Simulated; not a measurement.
## 7Li NMR of paramagnetic LiVP2O7

Aim: the shifts that the unpaired electrons of V give to the NMR lines of 7Li, 31P and 17O in LiVP2O7 at 340 K.

Calculated with an electronic-structure code; DFT, PBEsol+U, plane-wave PAW, default files (PAW set soft_2), collinear spin, scalar-relativistic.

### Step 1. The structure

It takes space group P2_1 (No. 4, monoclinic). Conventional cell: a = 4.899 Å, b = 8.320 Å, c = 7.047 Å, α = 90.00°, β = 108.29°, γ = 90.00°. Nearest to V lie 6 O at 1.95 to 2.10 Å. Nearest to P lie 4 O at 1.52 to 1.63 Å. Nearest to P lie 4 O at 1.53 to 1.61 Å. Nearest to O lie 1 P at 1.52 Å and 1 V at 1.98 Å. O has 1 P at 1.53 Å and 1 Li at 2.05 Å and 1 V at 2.10 Å nearest. Nearest to O lie 1 P at 1.53 Å and 1 Li at 2.03 Å and 1 V at 2.07 Å. Farther neighbours and most contacts between anions are not listed.

The cell is a computed entry of the Materials Project; it need not be the form that is stable at ambient conditions. The atoms were relaxed beforehand at this level of theory at fixed cell, with all moments parallel.

### Step 2. Saturated spin state

The hyperfine field is read from the state with all V moments parallel, which stands for the saturated paramagnet. A Hubbard U holds the open shell closer to the ion than the plain functional does, which changes how much spin reaches the ligands.

Input file input.yaml:

```yaml
crystal:
  lattice:
    - [4.898693, 0.0, 0.0]
    - [0.0, 8.319584, 0.0]
    - [-2.211335, 0.0, 6.691391]
  atoms:
    - { symbol: V, position: [0.709755667, 0.5001282529, 0.2259493367], spin: 2.0 }
    - { symbol: V, position: [0.290244333, 0.0001282529, 0.7740506633], spin: 2.0 }
    - { symbol: P, position: [0.7280449485, 0.2128313811, 0.5873548095] }
    - { symbol: P, position: [0.2719550515, 0.7128313811, 0.4126451905] }
    - { symbol: P, position: [0.8981309951, 0.8214145054, 0.0262162507] }
    - { symbol: P, position: [0.1018690049, 0.3214145054, 0.9737837493] }
    - { symbol: O, position: [0.4718468665, 0.167696572, 0.6543371634] }
    - { symbol: O, position: [0.6452343907, 0.2976415576, 0.3854017607] }
    - { symbol: O, position: [0.2533848524, 0.1588065844, 0.9904914675] }
    - { symbol: O, position: [0.7466151476, 0.6588065844, 0.0095085325] }
    - { symbol: O, position: [0.3547656093, 0.7976415576, 0.6145982393] }
    - { symbol: O, position: [0.5281531335, 0.667696572, 0.3456628366] }
    - { symbol: O, position: [0.1035349664, 0.8274564512, 0.9006044403] }
    - { symbol: O, position: [0.8964650336, 0.3274564512, 0.0993955597] }
    - { symbol: O, position: [0.0874597692, 0.8467663301, 0.25616314] }
    - { symbol: O, position: [0.317445885, 0.4611050161, 0.0156192572] }
    - { symbol: O, position: [0.0785624738, 0.5671101066, 0.4105666767] }
    - { symbol: O, position: [0.9214375262, 0.0671101066, 0.5894333233] }
    - { symbol: O, position: [0.9125402308, 0.3467663301, 0.74383686] }
    - { symbol: O, position: [0.682554115, 0.9611050161, 0.9843807428] }
    - { symbol: Li, position: [0.6724373, 0.1471422426, 0.1612637243] }
    - { symbol: Li, position: [0.3275627, 0.6471422426, 0.8387362757] }
magnetization:
  spin_polarized: true
kpoints:
  mp_grid: { grid: [5, 3, 4] }
scf:
  lower_state_search: "off"
  occupations: { method: fermi_dirac, width: 0.02 }
hamiltonian:
  xc: pbesol
  hubbard: [{ species: V, l: d, u_eff: 3.25 }]
output:
  efg:
    contact_densities: true
    quadrupole_moments_barn: { V: -0.052, O: -0.02558, Li: -0.0401 }
  forces: false
  write_density: true
  write_potential: true
  elf: true
  volumetric_format: npy
```

Launch:

```console
$ dft run input.yaml --threads 8 --pin off --max-ram 16384MiB --backend cpu --events-out ev --progress --plain --runs-dir out
```

Numbers of over 12 decimals in the logs are rounded to 6 here.

Log:

```text
[a pick of lines, long numbers rounded; other set-up, energy and force rows are left out]
Functional definition: PBEsol
Crystal: 22 atoms, lattice volume = 272.708 Å³
Basis set: ecut = 420 eV, 5319 PW (Γ)
Symmetry: 2 space group operations
Magnetic group: BNS 4.7 (UNI 14), of the structure as read, at distance tolerance 6.5e-5 Å
k-points: 22 of 60 (time reversal used)
Functional: x = pbesol(κ = 0.804, μ = 0.123457), c = pbesol(β = 0.046)
SCF iter   1: F=—  HF=-17011.950668 eV  |F-HF|=—  |Δ(HF+E_count)|=         —  Δρ=9.69e-2 (↑9.69e-2 ↓5.50e-2)  dr2=9.62e1  dr2_m=2.26e0  M=4.180 μB ∫|m|=7.108 μB  β_m=1.00  ethr=3.10e-3  ⟨swp⟩=7.1  Hψ=18447  notcnv=0  defer=182
preconditioner: auto → Kerker (q_TF=auto, 2.430 Å⁻¹)  [metal: Δε(μ)=0.013 eV  Ē_g=14.304 eV  σ=0.020 eV  W_gap=0.16  n_scr=62 (ndim 8)  ℏωp=24.2 eV  f_vac=0.086  D(μ)=13.55/eV (n_scr^D=130)]
SCF iter   2: F=—  HF=-17002.509619 eV  |F-HF|=—  |Δ(HF+E_count)|=    9.44e0  Δρ=4.23e-2 (↑4.23e-2 ↓3.39e-2)  dr2=1.64e1  dr2_m=6.91e-1  M=4.000 μB ∫|m|=5.374 μB  β_m=0.30  ethr=3.10e-3  ⟨swp⟩=3.5  Hψ=8608  notcnv=0  defer=703
preconditioner: auto → Resta (q_TF=auto, 2.430 Å⁻¹)  ε∞=3.7  [insulator: Δε(μ)=0.109 eV  Ē_g=14.860 eV  σ=0.020 eV  W_gap=0.88  n_scr=62 (ndim 8)  ℏωp=24.2 eV  f_vac=0.084  D(μ)=0.91/eV (n_scr^D=2)  ε∞_Penn≈3.7]
SCF iter   3: F=—  HF=-17000.180615 eV  |F-HF|=—  |Δ(HF+E_count)|=    2.33e0  Δρ=2.53e-2 (↑2.53e-2 ↓2.08e-2)  dr2=5.54e0  dr2_m=4.15e-1  M=4.000 μB ∫|m|=5.268 μB  β_m=0.30  ethr=3.10e-3  ⟨swp⟩=2.6  Hψ=6693  notcnv=0  defer=706
SCF iter   4: F=—  HF=-16999.668590 eV  |F-HF|=—  |Δ(HF+E_count)|=   5.12e-1  Δρ=1.68e-2 (↑1.68e-2 ↓1.47e-2)  dr2=1.14e0  dr2_m=3.10e-1  M=4.000 μB ∫|m|=4.991 μB  β_m=0.30  ethr=3.10e-3  ⟨swp⟩=3.4  Hψ=6523  notcnv=0  defer=788
SCF iter   5: F=—  HF=-16999.911419 eV  |F-HF|=—  |Δ(HF+E_count)|=   2.43e-1  Δρ=1.28e-2 (↑1.28e-2 ↓7.35e-3)  dr2=2.38e-1  dr2_m=2.28e-1  M=4.000 μB ∫|m|=4.741 μB  β_m=0.30  ethr=8.36e-4  ⟨swp⟩=3.9  Hψ=7000  notcnv=0  defer=782
SCF iter   6: F=—  HF=-17000.166319 eV  |F-HF|=—  |Δ(HF+E_count)|=   2.55e-1  Δρ=8.68e-3 (↑8.68e-3 ↓6.25e-3)  dr2=9.73e-2  dr2_m=1.26e-1  M=4.000 μB ∫|m|=4.661 μB  β_m=0.30  ethr=1.75e-4  ⟨swp⟩=3.7  Hψ=5552  notcnv=0  defer=779
SCF iter   7: F=—  HF=-17000.304311 eV  |F-HF|=—  |Δ(HF+E_count)|=   1.38e-1  Δρ=5.67e-3 (↑4.54e-3 ↓5.67e-3)  dr2=9.55e-3  dr2_m=6.30e-2  M=4.000 μB ∫|m|=4.625 μB  β_m=0.30  ethr=7.15e-5  ⟨swp⟩=3.8  Hψ=6832  notcnv=0  defer=777
SCF iter   8: F=—  HF=-17000.380584 eV  |F-HF|=—  |Δ(HF+E_count)|=   7.63e-2  Δρ=4.10e-3 (↑4.07e-3 ↓4.10e-3)  dr2=1.62e-3  dr2_m=4.13e-2  M=4.000 μB ∫|m|=4.560 μB  β_m=0.30  ethr=7.02e-6  ⟨swp⟩=3.5  Hψ=6872  notcnv=0  defer=772
SCF iter   9: F=—  HF=-17000.422559 eV  |F-HF|=—  |Δ(HF+E_count)|=   4.20e-2  Δρ=3.35e-3 (↑3.35e-3 ↓3.06e-3)  dr2=1.94e-3  dr2_m=2.54e-2  M=4.000 μB ∫|m|=4.515 μB  β_m=0.65  ethr=1.19e-6  ⟨swp⟩=2.9  Hψ=6953  notcnv=0  defer=758
SCF iter  10: F=—  HF=-17000.477534 eV  |F-HF|=—  |Δ(HF+E_count)|=   5.50e-2  Δρ=6.96e-4 (↑5.59e-4 ↓6.96e-4)  dr2=2.48e-3  dr2_m=2.27e-4  M=4.000 μB ∫|m|=4.376 μB  β_m=0.61  ethr=1.19e-6  ⟨swp⟩=4.0  Hψ=8174  notcnv=0  defer=752
[...]
SCF iter  12: F=—  HF=-17000.477834 eV  |F-HF|=—  |Δ(HF+E_count)|=   4.43e-4  Δρ=1.61e-4 (↑1.61e-4 ↓1.49e-4)  dr2=8.60e-5  dr2_m=2.41e-5  M=4.000 μB ∫|m|=4.360 μB  β_m=0.89  ethr=1.12e-7  ⟨swp⟩=2.8  Hψ=6637  notcnv=0  defer=750
SCF iter  13: F=—  HF=-17000.478139 eV  |F-HF|=—  |Δ(HF+E_count)|=   3.05e-4  Δρ=1.52e-4 (↑1.52e-4 ↓7.16e-5)  dr2=5.73e-5  dr2_m=1.09e-5  M=4.000 μB ∫|m|=4.356 μB  β_m=0.94  ethr=6.32e-8  ⟨swp⟩=2.7  Hψ=6519  notcnv=0  defer=750
SCF iter  14: F=—  HF=-17000.478303 eV  |F-HF|=—  |Δ(HF+E_count)|=   1.64e-4  Δρ=1.27e-4 (↑1.27e-4 ↓5.14e-5)  dr2=2.81e-5  dr2_m=9.49e-6  M=4.000 μB ∫|m|=4.354 μB  β_m=0.97  ethr=4.21e-8  ⟨swp⟩=2.4  Hψ=6322  notcnv=0  defer=750
SCF iter  15: F=—  HF=-17000.478524 eV  |F-HF|=—  |Δ(HF+E_count)|=   2.21e-4  Δρ=1.08e-4 (↑1.08e-4 ↓4.20e-5)  dr2=2.32e-5  dr2_m=6.34e-6  M=4.000 μB ∫|m|=4.354 μB  β_m=0.65  ethr=2.07e-8  ⟨swp⟩=2.8  Hψ=6652  notcnv=0  defer=750
SCF iter  16: F=—  HF=-17000.478704 eV  |F-HF|=—  |Δ(HF+E_count)|=   1.80e-4  Δρ=7.83e-5 (↑7.83e-5 ↓2.56e-5)  dr2=9.40e-6  dr2_m=3.85e-6  M=4.000 μB ∫|m|=4.354 μB  β_m=0.34  ethr=1.70e-8  ⟨swp⟩=2.6  Hψ=6509  notcnv=0  defer=750
SCF iter  17: F=—  HF=-17000.478806 eV  |F-HF|=—  |Δ(HF+E_count)|=   1.02e-4  Δρ=5.30e-5 (↑5.30e-5 ↓1.32e-5)  dr2=2.44e-6  dr2_m=2.06e-6  M=4.000 μB ∫|m|=4.354 μB  β_m=0.77  ethr=6.91e-9  ⟨swp⟩=3.0  Hψ=6683  notcnv=0  defer=750
SCF iter  18: F=—  HF=-17000.478913 eV  |F-HF|=—  |Δ(HF+E_count)|=   1.07e-4  Δρ=3.12e-5 (↑3.12e-5 ↓1.47e-5)  dr2=2.26e-6  dr2_m=6.79e-7  M=4.000 μB ∫|m|=4.352 μB  β_m=0.89  ethr=1.79e-9  ⟨swp⟩=3.5  Hψ=9488  notcnv=0  defer=750
SCF iter  19: F=—  HF=-17000.478916 eV  |F-HF|=—  |Δ(HF+E_count)|=   3.18e-6  Δρ=1.34e-5 (↑1.34e-5 ↓9.07e-6)  dr2=7.02e-7  dr2_m=7.93e-8  M=4.000 μB ∫|m|=4.352 μB  β_m=0.92  ethr=1.66e-9  ⟨swp⟩=2.0  Hψ=6359  notcnv=0  defer=750
SCF iter  20: F=—  HF=-17000.478917 eV  |F-HF|=—  |Δ(HF+E_count)|=   5.37e-7  Δρ=7.35e-6 (↑7.35e-6 ↓3.25e-6)  dr2=1.11e-7  dr2_m=3.20e-8  M=4.000 μB ∫|m|=4.352 μB  β_m=0.93  ethr=5.16e-10  ⟨swp⟩=2.6  Hψ=6532  notcnv=0  defer=750
[...]
atom   4  P  V_zz =    +5.383857   η = 0.2366   by run symmetry: allowed
            electrostatic potential = -1487.855349 V   contact ρ = 15949.616700 e/Å³   contact ρ_s (e/Å³): all electrons +0.252925, valence +0.247684
  atom   5  P  V_zz =    +4.552266   η = 0.2712   by run symmetry: allowed
            electrostatic potential = -1487.611594 V   contact ρ = 15949.895063 e/Å³   contact ρ_s (e/Å³): all electrons +0.289958, valence +0.283257
  atom   6  P  V_zz =    +4.552266   η = 0.2712   by run symmetry: allowed
            electrostatic potential = -1487.611594 V   contact ρ = 15949.895063 e/Å³   contact ρ_s (e/Å³): all electrons +0.289958, valence +0.283257
  atom   7  O  V_zz =    +9.939123   η = 0.0700   by run symmetry: allowed   C_q = -6.1476 MHz
            electrostatic potential = -619.356882 V   contact ρ = 2142.257425 e/Å³   contact ρ_s (e/Å³): all electrons -0.112255, valence -0.125515
  atom   8  O  V_zz =    +9.964975   η = 0.3537   by run symmetry: allowed   C_q = -6.1636 MHz
            electrostatic potential = -619.184799 V   contact ρ = 2141.880284 e/Å³   contact ρ_s (e/Å³): all electrons -0.093741, valence -0.093276
  atom   9  O  V_zz =    +9.224568   η = 0.3894   by run symmetry: allowed   C_q = -5.7056 MHz
            electrostatic potential = -619.057268 V   contact ρ = 2142.279523 e/Å³   contact ρ_s (e/Å³): all electrons -0.028933, valence -0.031084
  atom  10  O  V_zz =    +9.224568   η = 0.3894   by run symmetry: allowed   C_q = -5.7056 MHz
            electrostatic potential = -619.057268 V   contact ρ = 2142.279523 e/Å³   contact ρ_s (e/Å³): all electrons -0.028933, valence -0.031084
  atom  11  O  V_zz =    +9.964975   η = 0.3537   by run symmetry: allowed   C_q = -6.1636 MHz
            electrostatic potential = -619.184799 V   contact ρ = 2141.880284 e/Å³   contact ρ_s (e/Å³): all electrons -0.093741, valence -0.093276
  atom  12  O  V_zz =    +9.939123   η = 0.0700   by run symmetry: allowed   C_q = -6.1476 MHz
            electrostatic potential = -619.356882 V   contact ρ = 2142.257425 e/Å³   contact ρ_s (e/Å³): all electrons -0.112255, valence -0.125515
  atom  13  O  V_zz =    +9.621161   η = 0.2031   by run symmetry: allowed   C_q = -5.9509 MHz
            electrostatic potential = -618.942291 V   contact ρ = 2142.032193 e/Å³   contact ρ_s (e/Å³): all electrons -0.064783, valence -0.082091
  atom  14  O  V_zz =    +9.621161   η = 0.2031   by run symmetry: allowed   C_q = -5.9509 MHz
            electrostatic potential = -618.942291 V   contact ρ = 2142.032193 e/Å³   contact ρ_s (e/Å³): all electrons -0.064783, valence -0.082091
  atom  15  O  V_zz =   +12.778607   η = 0.5460   by run symmetry: allowed   C_q = -7.9038 MHz
            electrostatic potential = -617.957099 V   contact ρ = 2141.903657 e/Å³   contact ρ_s (e/Å³): all electrons +0.026030, valence +0.026129
  atom  16  O  V_zz =    +9.214352   η = 0.3934   by run symmetry: allowed   C_q = -5.6993 MHz
            electrostatic potential = -618.907464 V   contact ρ = 2142.064335 e/Å³   contact ρ_s (e/Å³): all electrons -0.007903, valence -0.024557
  atom  17  O  V_zz =    +9.142587   η = 0.3454   by run symmetry: allowed   C_q = -5.6549 MHz
            electrostatic potential = -619.265841 V   contact ρ = 2142.743389 e/Å³   contact ρ_s (e/Å³): all electrons -0.075175, valence -0.091803
  atom  18  O  V_zz =    +9.142587   η = 0.3454   by run symmetry: allowed   C_q = -5.6549 MHz
            electrostatic potential = -619.265841 V   contact ρ = 2142.743389 e/Å³   contact ρ_s (e/Å³): all electrons -0.075175, valence -0.091803
  atom  19  O  V_zz =   +12.778607   η = 0.5460   by run symmetry: allowed   C_q = -7.9038 MHz
            electrostatic potential = -617.957099 V   contact ρ = 2141.903657 e/Å³   contact ρ_s (e/Å³): all electrons +0.026030, valence +0.026129
  atom  20  O  V_zz =    +9.214352   η = 0.3934   by run symmetry: allowed   C_q = -5.6993 MHz
            electrostatic potential = -618.907464 V   contact ρ = 2142.064335 e/Å³   contact ρ_s (e/Å³): all electrons -0.007903, valence -0.024557
  atom  21  Li V_zz =    +0.163421   η = 0.5970   by run symmetry: allowed   C_q = -0.1585 MHz
            electrostatic potential = -167.300967 V   contact ρ = 92.935111 e/Å³   contact ρ_s (e/Å³): all electrons +0.007503, valence +0.007344
  atom  22  Li V_zz =    +0.163421   η = 0.5970   by run symmetry: allowed   C_q = -0.1585 MHz
            electrostatic potential = -167.300967 V   contact ρ = 92.935111 e/Å³   contact ρ_s (e/Å³): all electrons +0.007503, valence +0.007344
--- Band table (eV; the first three rows and the last of 44) ---
  k-point 0 ↑: bands = ["-60.4041", "-60.4041", "-38.8040", "-38.8038", "-34.4823", "-34.4823", "-34.4278", "-34.4277", "-34.0610", "-34.0609", "-17.6431", "-17.5286", "-16.2230", "-16.2196", "-15.0849", "-14.9491", "-14.5473", "-14.3699", "-14.3493", "-14.2308", "-14.1169", "-14.0713", "-13.9425", "-13.9387", "-6.0927", "-6.0169", "-4.4808", "-3.5502", "-2.9326", "-2.8617", "-2.5311", "-2.3641", "-2.1012", "-2.0038" [...]
  k-point 1 ↑: bands = ["-60.4041", "-60.4041", "-38.8040", "-38.8038", "-34.4823", "-34.4823", "-34.4278", "-34.4277", "-34.0610", "-34.0609", "-17.6209", "-17.5250", "-16.2916", "-16.2417", "-15.0486", "-14.9211", "-14.5214", "-14.3684", "-14.3487", "-14.2320", "-14.1344", "-14.0643", "-13.9417", "-13.9387", "-6.1772", "-6.0953", "-4.3265", "-3.5229", "-2.9846", "-2.8513", "-2.5985", "-2.4331", "-2.0829", "-1.9121" [...]
  k-point 2 ↑: bands = ["-60.4041", "-60.4041", "-38.8040", "-38.8038", "-34.4823", "-34.4823", "-34.4278", "-34.4277", "-34.0610", "-34.0610", "-17.5944", "-17.5249", "-16.3429", "-16.2778", "-15.0142", "-14.8970", "-14.4937", "-14.3612", "-14.3512", "-14.2338", "-14.1515", "-14.0597", "-13.9406", "-13.9391", "-6.2531", "-6.1696", "-4.1490", "-3.5574", "-2.9915", "-2.8595", "-2.5893", "-2.5609", "-1.9811", "-1.8744" [...]
  k-point 21 ↓: bands = ["-58.4930", "-58.4930", "-38.8023", "-38.8022", "-32.8830", "-32.8829", "-32.7693", "-32.7693", "-31.6670", "-31.6669", "-17.5452", "-17.5200", "-16.2092", "-16.2052", "-14.9706", "-14.9471", "-14.5480", "-14.5302", "-14.3205", "-14.2957", "-14.0922", "-14.0735", "-14.0223", "-14.0175", "-6.0785", "-6.0433", "-3.8008", "-3.6589", "-2.9457", "-2.8429", "-2.4461", "-2.3276", "-1.8659", "-1.8081 [...]
Occupation matrices written to <dir>
[key lines of the parts left out:]
SCF converged after 21 iterations
Magnetization: 4.0000 μB (70.0000 up, 66.0000 down)
Free energy (F): -17000.478917 eV
Fermi energy:    5.299719 eV
```

It took 27 s on 8 threads of Intel Xeon Platinum 8375C at 2.90GHz (Ice Lake), shared host; peak memory 2 GiB.

The cell holds 4.00 μB on 2 V, so S = 1.00. The contact field is B = (2μ₀/3) μB ρ_s, 7.769 T for 1 e/Å³, and A_iso = γB/(2πS) sums over all ions. The valence part leaves out the polarisation of the shells that the files keep in the core (H has none; for Li and Na most or all inner electrons count as valence):

```csv
site,atom,atoms in cell,links to V,field (T),valence part (T),A_iso (MHz)
Li,21,2,2 V through links of 91 to 97° (4),0.0583,0.0571,0.965
P(1),3,2,3 V through links of 132° (1) and 146° (2),1.97,1.92,33.9
P(2),5,2,3 V through links of 131 to 137° (3),2.25,2.20,38.9
O(1),7,2,bonded to 1 V at 1.98 Å,-0.872,-0.975,5.04
O(2),8,2,bonded to 1 V at 2.10 Å,-0.728,-0.725,4.21
O(3),9,2,bonded to 1 V at 2.07 Å,-0.225,-0.242,1.30
O(4),13,2,bonded to 1 V at 2.05 Å,-0.503,-0.638,2.91
O(5),15,2,no V within 3.2 Å,0.202,0.203,-1.17
O(6),16,2,bonded to 1 V at 2.05 Å,-0.0614,-0.191,0.355
O(7),17,2,bonded to 1 V at 1.95 Å,-0.584,-0.713,3.37
```

Spin density in the bc plane at fractional x = 0.290, with atoms of V and P and O and Li within 0.2 Å of it.

Ten even steps from '0' (0.0 e/Å³) to '9' (1.9 e/Å³), each cell a mean:
```
00000000000000000000000
00000000000000000000000
31000000000000000000001
95100000000000000000136
95200000000000000000037
30000000000000000000002
00000000000000000000000
00000000000000000000000
00000000000000000000000
00000000000000000000000
00000000000000000000000
00000000000000000000000
00000000000000000000000
00000000000000000000000
00000000000000000000000
00000000000000000000000
00000000000000000000000
00000000000000000000000
00000000000000000000000
```
Columns run along b (8.3 Å), rows up along c (7.0 Å). Atoms in or near the plane, at fractional coordinates: V at (0.00, 0.77), P at (0.71, 0.41), O at (0.16, 0.99), O at (0.46, 0.02), Li at (0.65, 0.84).

(Continued in part 2 of 2.)

[Logs are printed without paths, hosts, clocks, repeated set-up lines and the standing remarks that a program may print on its own settings, such as how far it seeks lower states.]

[Hosts, paths, dates, database ids (printed as entryN), source tags and the programs' standing remarks are cut or masked in the printed files.]
